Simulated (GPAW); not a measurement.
An input for GPAW 26.7.0 (ZrS2 (P-3m1)):

```python
import json
import numpy as np
from gpaw.mpi import world
from gpaw import GPAW

calc = GPAW('gs.gpw').fixed_density(kpts={'size': (6, 6, 4), 'gamma': True},
    nbands=92,
    convergence={'bands': 79},
    txt='nscf.txt')
calc.write('full.gpw', mode='all')
res = {}
kpts = calc.get_ibz_k_points()
res['kpts'] = kpts
res['eigenvalues'] = [calc.get_eigenvalues(kpt=k) for k in range(len(kpts))]
res['n_electrons'] = calc.get_number_of_electrons()

if world.rank == 0:
    with open('result.json', 'w') as f:
        json.dump(res, f, default=lambda x: x.tolist())
```

```sh
mpirun -n 4 gpaw python run.py
```

The stored states that it reads are on a 6×6×4 mesh. It takes space group P-3m1 (No. 164, trigonal). Conventional cell: a = 3.691 Å, b = 3.691 Å, c = 6.041 Å, α = 90.00°, β = 90.00°, γ = 120.00°. Nearest to Zr lie 6 S at 2.57 Å. Nearest to S lie 3 Zr at 2.57 Å. Farther neighbours and most contacts between anions are not listed.

Estimate wall time and host memory on 4 MPI ranks of Arm Neoverse V2, shared host.

It took 17 s; on shared hardware allow 8.6 s to 34 s. Peak host memory was 0.75 GiB.

[Paths, hosts, dates, memory and timing lines, banners, echoed tables and standing remarks are left out of the program output.]

[Logs are printed without paths, hosts, clocks, repeated set-up lines and the standing remarks that a program may print on its own settings, such as how far it seeks lower states.]

[Runs of the session that timed out or met a known fault of the program may be left out.]

[Hosts, paths, dates, database ids (printed as entryN), source tags and the programs' standing remarks are cut or masked in the printed files.]
